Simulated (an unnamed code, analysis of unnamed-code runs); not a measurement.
# A defect in a sheet: V_S in monolayer ZrS2, part 2 of 3

Question: what does V_S cost in monolayer ZrS2, which spin state does it take, and where do its states lie against the vacuum level? Model: a cell of 27 host atoms with 1 S taken out, with vacuum above and below.

unnamed code; plane-wave PAW DFT, PBEsol; supercells relaxed in a periodic cell with vacuum, the primitive cell and the final single points with the Coulomb interaction cut along the normal.

So far. Step 4 (Band edges against the vacuum level): The band edges were searched for over the zone, on the density of this mesh. The valence top lies 6.38 eV and the conduction bottom 5.34 eV below the vacuum level: a gap of 1.03 eV.

**5. Relaxing the neutral defect**

Level of this step: plane-wave PAW DFT, PBEsol, fully periodic cell with vacuum; relaxation of a defect in a monolayer at fixed charge, a uniform background where charged (unnamed code).

Atoms start from random displacements, so no symmetry is imposed. The relaxation runs in a plain periodic cell, 17 Å high against 33 Å with the cut-off, with 14 Å between the perfect sheet and its image; that is cheaper, but a defect with a dipole feels the field of its images there. Several total moments are run in turn (0 without spin polarisation, the others held), because an open shell can settle in more than one spin state.

q0.relax/input.yaml reads:

```yaml
crystal:
  lattice:
    - [10.89796528, -8.5e-07, 0.0]
    - [-5.4489819, 9.43791521, 0.0]
    - [0.0, 0.0, 17.0]
  atoms:
    - { symbol: Zr, position: [0.0, 0.33333333, 0.5] }
    - { symbol: S, position: [0.11111111, 0.22222222, 0.41483708] }
    - { symbol: S, position: [0.22222222, 0.11111111, 0.58516292] }
    - { symbol: Zr, position: [0.0, 0.66666667, 0.5] }
    - { symbol: S, position: [0.11111111, 0.55555556, 0.41483708] }
    - { symbol: S, position: [0.22222222, 0.44444444, 0.58516292] }
    - { symbol: Zr, position: [0.0, 1.0, 0.5] }
    - { symbol: S, position: [0.11111111, 0.88888889, 0.41483708] }
    - { symbol: S, position: [0.22222222, 0.77777778, 0.58516292] }
    - { symbol: Zr, position: [0.33333333, 0.33333333, 0.5] }
    - { symbol: S, position: [0.44444444, 0.22222222, 0.41483708] }
    - { symbol: S, position: [0.55555556, 0.11111111, 0.58516292] }
    - { symbol: Zr, position: [0.33333333, 0.66666667, 0.5] }
    - { symbol: S, position: [0.55555556, 0.44444444, 0.58516292] }
    - { symbol: Zr, position: [0.33333333, 1.0, 0.5] }
    - { symbol: S, position: [0.44444444, 0.88888889, 0.41483708] }
    - { symbol: S, position: [0.55555556, 0.77777778, 0.58516292] }
    - { symbol: Zr, position: [0.66666667, 0.33333333, 0.5] }
    - { symbol: S, position: [0.77777778, 0.22222222, 0.41483708] }
    - { symbol: S, position: [0.88888889, 0.11111111, 0.58516292] }
    - { symbol: Zr, position: [0.66666667, 0.66666667, 0.5] }
    - { symbol: S, position: [0.77777778, 0.55555556, 0.41483708] }
    - { symbol: S, position: [0.88888889, 0.44444444, 0.58516292] }
    - { symbol: Zr, position: [0.66666667, 1.0, 0.5] }
    - { symbol: S, position: [0.77777778, 0.88888889, 0.41483708] }
    - { symbol: S, position: [0.88888889, 0.77777778, 0.58516292] }
basis:
  ecutwfc: 420
  xc_grid: 2
hamiltonian:
  xc: pbesol
kpoints:
  mp_grid: { grid: [2, 2, 1] }
scf:
  occupations: { method: fixed }
  max_iter: 60
output:
  forces: true
relax:
  f_tol: 0.03
  max_steps: 80
  random_displacement: { amplitude: 0.03, seed: 8073 }
```

Run with:

```sh
$ dft run input.yaml --threads 4 --pin off --max-ram 9420MiB --backend cpu --events-out ev --progress --plain --runs-dir out
```

Numbers of over 12 decimals in the logs are rounded to 6 here.

The log of the run:

```text
[...]
Crystal: 26 atoms, lattice volume = 1748.519 Å³
Basis set: ecut = 420 eV, 34269 PW (Γ), exchange–correlation on 150×150×240 points (8 copies of the dense FFT grid, shifted against one another)
Bands: 131, of which v1, the nominal top of the filled ones, is band 105 counted from 1 (104 counted from 0)
Symmetry: 1 space group operations
k-points: 4
[...]
SCF iter   1: F=—  HF=-52239.389968 eV  |F-HF|=—  |Δ(HF+E_count)|=         —  Δρ=4.58e-3  dr2=1.48e0  ethr=1.77e-3  ⟨swp⟩=6.5  Hψ=1936  notcnv=0  defer=83
[...]
SCF iter  16: F=-52239.189629 eV  HF=-52239.189636 eV  |F-HF|=7.40e-6  |Δ(HF+E_count)|=   4.47e-6  Δρ=1.19e-5  dr2=9.24e-6  ethr=1.07e-8  ⟨swp⟩=3.0  Hψ=1647  notcnv=0
SCF 1 converged in 16 iterations: F = -52239.189629 eV  dr2 = 9.24e-6
[...]
relax step   1: F+E_penalty+E_count = -52239.18962858 eV  Δ(F+E_penalty+E_count) = +0.000e0 eV  max|allowed force component| = 1.010e0 eV/Å  Δτ_max = 0.0000 Å  (16 SCF iters, dr2 threshold 2.25e-5 eV, accepted)
[...]
relax step   2: F+E_penalty+E_count = -52239.75026098 eV  Δ(F+E_penalty+E_count) = -5.606e-1 eV  max|allowed force component| = 1.171e0 eV/Å  Δτ_max = 0.1941 Å  (8 SCF iters, dr2 threshold 6.38e-5 eV, accepted)
relax step   3: F+E_penalty+E_count = -52239.86687183 eV  Δ(F+E_penalty+E_count) = -1.166e-1 eV  max|allowed force component| = 1.344e0 eV/Å  Δτ_max = 0.1907 Å  (7 SCF iters, dr2 threshold 8.57e-5 eV, accepted)
relax step   4: F+E_penalty+E_count = -52240.05375879 eV  Δ(F+E_penalty+E_count) = -1.869e-1 eV  max|allowed force component| = 2.516e-1 eV/Å  Δτ_max = 0.0910 Å  (6 SCF iters, dr2 threshold 1.00e-4 eV, accepted)
relax step   5: F+E_penalty+E_count = -52240.08019737 eV  Δ(F+E_penalty+E_count) = -2.644e-2 eV  max|allowed force component| = 3.647e-1 eV/Å  Δτ_max = 0.0860 Å  (9 SCF iters, dr2 threshold 3.96e-6 eV, accepted)
relax step   6: F+E_penalty+E_count = -52240.10738465 eV  Δ(F+E_penalty+E_count) = -2.719e-2 eV  max|allowed force component| = 1.750e-1 eV/Å  Δτ_max = 0.0649 Å  (7 SCF iters, dr2 threshold 8.31e-6 eV, accepted)
relax step   7: F+E_penalty+E_count = -52240.11417280 eV  Δ(F+E_penalty+E_count) = -6.788e-3 eV  max|allowed force component| = 2.197e-2 eV/Å  Δτ_max = 0.0457 Å  (6 SCF iters, dr2 threshold 7.05e-6 eV, accepted)
[...]
relax step   8: F+E_penalty+E_count = -52240.11417337 eV  Δ(F+E_penalty+E_count) = -5.709e-7 eV  max|allowed force component| = 2.185e-2 eV/Å  Δτ_max = 0.0000 Å  (5 SCF iters, accepted)
[...]
the band table was solved once a step of the walk had ended and its energy, with any forces and stress, was formed, with the checks that follow a solve (3068 applications of the Hamiltonian). They found nothing against the state; [...]
SCF converged after 5 iterations
Free energy (F): -52240.114173 eV
[...]
Internal energy: -52240.114173 eV  (E = F + TS)
E sigma→0 (E₀):  -52240.114173 eV
Fermi energy:    -0.697221 eV
[...]
--- Forces (eV/Å), atoms counted from 1 ---
  atom   1  Zr     0.01559924    -0.01421298    -0.00097161
  atom   2  S     -0.00525687    -0.00203922    -0.00002167
  atom   3  S      0.00119291    -0.01392127     0.00846050
  atom   4  Zr     0.00559693     0.00207317     0.00064273
  atom   5  S     -0.00442866    -0.00472769    -0.00082780
  atom   6  S     -0.00932290     0.00178603    -0.00558203
  atom   7  Zr    -0.00046405     0.02185165    -0.00366128
  atom   8  S      0.00505920     0.00022247     0.01073862
  atom   9  S     -0.00857237     0.00574179     0.00786690
  atom  10  Zr    -0.00400901     0.00636659    -0.01249835
  atom  11  S      0.00857837     0.00823026     0.00529792
  atom  12  S     -0.00945410    -0.00411490    -0.00561512
  atom  13  Zr     0.01187521    -0.00793589     0.00482128
  atom  14  S      0.01168944    -0.00176557     0.00996113
  atom  15  Zr    -0.00814068     0.00310181     0.00117229
  atom  16  S      0.01244285    -0.00408049     0.00277453
  atom  17  S     -0.00534936    -0.00247689    -0.00325303
  atom  18  Zr    -0.01257603     0.01202246    -0.00709964
  atom  19  S     -0.00182982    -0.00113091    -0.00004845
  atom  20  S      0.00611785    -0.00463139    -0.00513842
  atom  21  Zr    -0.01775555    -0.00408154    -0.01048766
  atom  22  S     -0.00115539    -0.01375414     0.00216644
  atom  23  S     -0.00472393     0.01830415    -0.00175876
  atom  24  Zr     0.01383456    -0.01242607    -0.00563104
  atom  25  S     -0.01678537    -0.00092671    -0.00120713
  atom  26  S      0.01786075     0.01253001     0.00988072
  max |Σ_I F_I| component: 2.32e-5 eV/Å
--- Band table (eV) ---
[...]
[... further k-points left out ...]
--- Relaxed structure (8 steps of the walk, 8 accepted, 0 SCFs on fresh bases) ---
  F+E_penalty+E_count = -52240.11417337 eV   max|allowed force component| = 2.185e-2 eV/Å
  atoms:
    - { symbol: Zr, position: [-0.002011, 0.332743, 0.499922] }
    - { symbol: S, position: [0.121618, 0.230246, 0.414779] }
    - { symbol: S, position: [0.214010, 0.095438, 0.588134] }
    - { symbol: Zr, position: [-0.000622, 0.666319, 0.491160] }
    - { symbol: S, position: [0.121784, 0.558516, 0.414629] }
    - { symbol: S, position: [0.227297, 0.447279, 0.584085] }
    - { symbol: Zr, position: [-0.000641, 0.999970, 0.491344] }
    - { symbol: S, position: [0.110548, 0.888867, 0.405829] }
    - { symbol: S, position: [0.213991, 0.785539, 0.588003] }
    - { symbol: Zr, position: [0.319819, 0.307206, 0.512485] }
    - { symbol: S, position: [0.440963, 0.230181, 0.414627] }
    - { symbol: S, position: [0.551470, 0.109370, 0.583337] }
    - { symbol: Zr, position: [0.320038, 0.679863, 0.512314] }
    - { symbol: S, position: [0.552433, 0.447130, 0.583912] }
    - { symbol: Zr, position: [0.333185, 1.000120, 0.491171] }
    - { symbol: S, position: [0.441211, 0.878220, 0.414589] }
    - { symbol: S, position: [0.552662, 0.772745, 0.584051] }
    - { symbol: Zr, position: [0.667101, 0.332377, 0.499781] }
    - { symbol: S, position: [0.777515, 0.222350, 0.413276] }
    - { symbol: S, position: [0.890351, 0.109400, 0.583352] }
    - { symbol: Zr, position: [0.692308, 0.679709, 0.512400] }
    - { symbol: S, position: [0.769355, 0.558582, 0.414610] }
    - { symbol: S, position: [0.890217, 0.447998, 0.583311] }
    - { symbol: Zr, position: [0.667152, 1.001946, 0.499925] }
    - { symbol: S, position: [0.769545, 0.878128, 0.414724] }
    - { symbol: S, position: [0.903923, 0.785326, 0.588119] }
```

The job ended after 91 s (4 threads of Arm Neoverse V2, shared host; peak memory 4.4 GiB; 5.9 min of CPU time).

In the next tables energies count from the displaced start, and moves from the positions in the input.

The steps of the relaxation:

```
step  energy less that of the first step (eV)  largest force component (eV/Å)
   1                                   0.0000                          1.0102
   2                                  -0.5606                          1.1708
   3                                  -0.6772                          1.3436
   4                                  -0.8641                          0.2516
   5                                  -0.8906                          0.3647
   6                                  -0.9178                          0.1750
   7                                  -0.9245                          0.0220
   8                                  -0.9245                          0.0219
```

The atoms that moved most (Å, from the sites as typed, ahead of the random displacement, the mean shift of all atoms taken out):

```
atom      dx      dy      dz  length
Zr10   0.000  -0.247   0.213   0.326
Zr21   0.213   0.123   0.212   0.324
Zr13  -0.212   0.124   0.210   0.323
  S3   0.000  -0.148   0.051   0.157
  S9  -0.127   0.073   0.049   0.155
 S26   0.127   0.071   0.051   0.154
  S8  -0.001  -0.001  -0.152   0.152
 Zr4   0.000  -0.004  -0.149   0.149
```

The relaxed structure:

```xyz
26
Lattice="10.8980 0.0000 0.0000 -5.4490 9.4379 0.0000 0.0000 0.0000 17.0000" Properties=species:S:1:pos:R:3
Zr   -1.8350    3.1404    8.4987
S     0.0708    2.1730    7.0512
S     1.8122    0.9007    9.9983
Zr   -3.6375    6.2887    8.3497
S    -1.7161    5.2712    7.0487
S     0.0399    4.2214    9.9295
Zr   -5.4558    9.4376    8.3528
S    -3.6387    8.3890    6.8991
S    -1.9483    7.4139    9.9960
Zr    1.8114    2.8994    8.7123
S     3.5513    2.1724    7.0487
S     5.4139    1.0322    9.9167
Zr   -0.2168    6.4165    8.7093
S     3.5840    4.2200    9.9265
Zr   -1.8186    9.4390    8.3499
S     0.0229    8.2886    7.0480
S     1.8122    7.2931    9.9289
Zr    5.4589    3.1369    8.4963
S     7.2618    2.0985    7.0257
S     9.1069    1.0325    9.9170
Zr    3.8410    6.4150    8.7108
S     5.3407    5.2719    7.0484
S     7.2604    4.2282    9.9163
Zr    1.8110    9.4563    8.4987
S     3.6016    8.2877    7.0503
S     5.5717    7.4118    9.9980
```

The atoms nearest to the centre after the run:

```
atom  distance (Å)
Zr21         2.862
Zr10         2.866
Zr13         2.867
 S14         3.518
 S17         3.524
  S6         3.524
 S22         3.525
 S11         3.527
 S25         3.529
  S2         3.532
  S5         3.533
 S16         3.534
```

All neutral relaxations:

```
moment (μB)  filling    outcome  structures computed  largest displacement from the input (Å)  added thickness (Å)     time
          0    fixed  converged                    8                                     0.33                 0.20     91 s
          2  smeared  converged                    6                                     0.35                 0.19  2.8 min
```

With the common shift of the atoms taken out, the largest displacement is 0.33 Å, and the sheet with its defect is 0.20 Å thicker than the perfect one.

[end of part 2 of 3]

[Logs are printed without paths, hosts, clocks, repeated set-up lines and the standing remarks that a program may print on its own settings, such as how far it seeks lower states.]

[Hosts, paths, dates, database ids (printed as entryN), source tags and the programs' standing remarks are cut or masked in the printed files.]

[Maps of the electrostatic potential energy from the unnamed code leave out the sawtooth potential of an applied field or a dipole correction, so their vacuum need not be flat.]
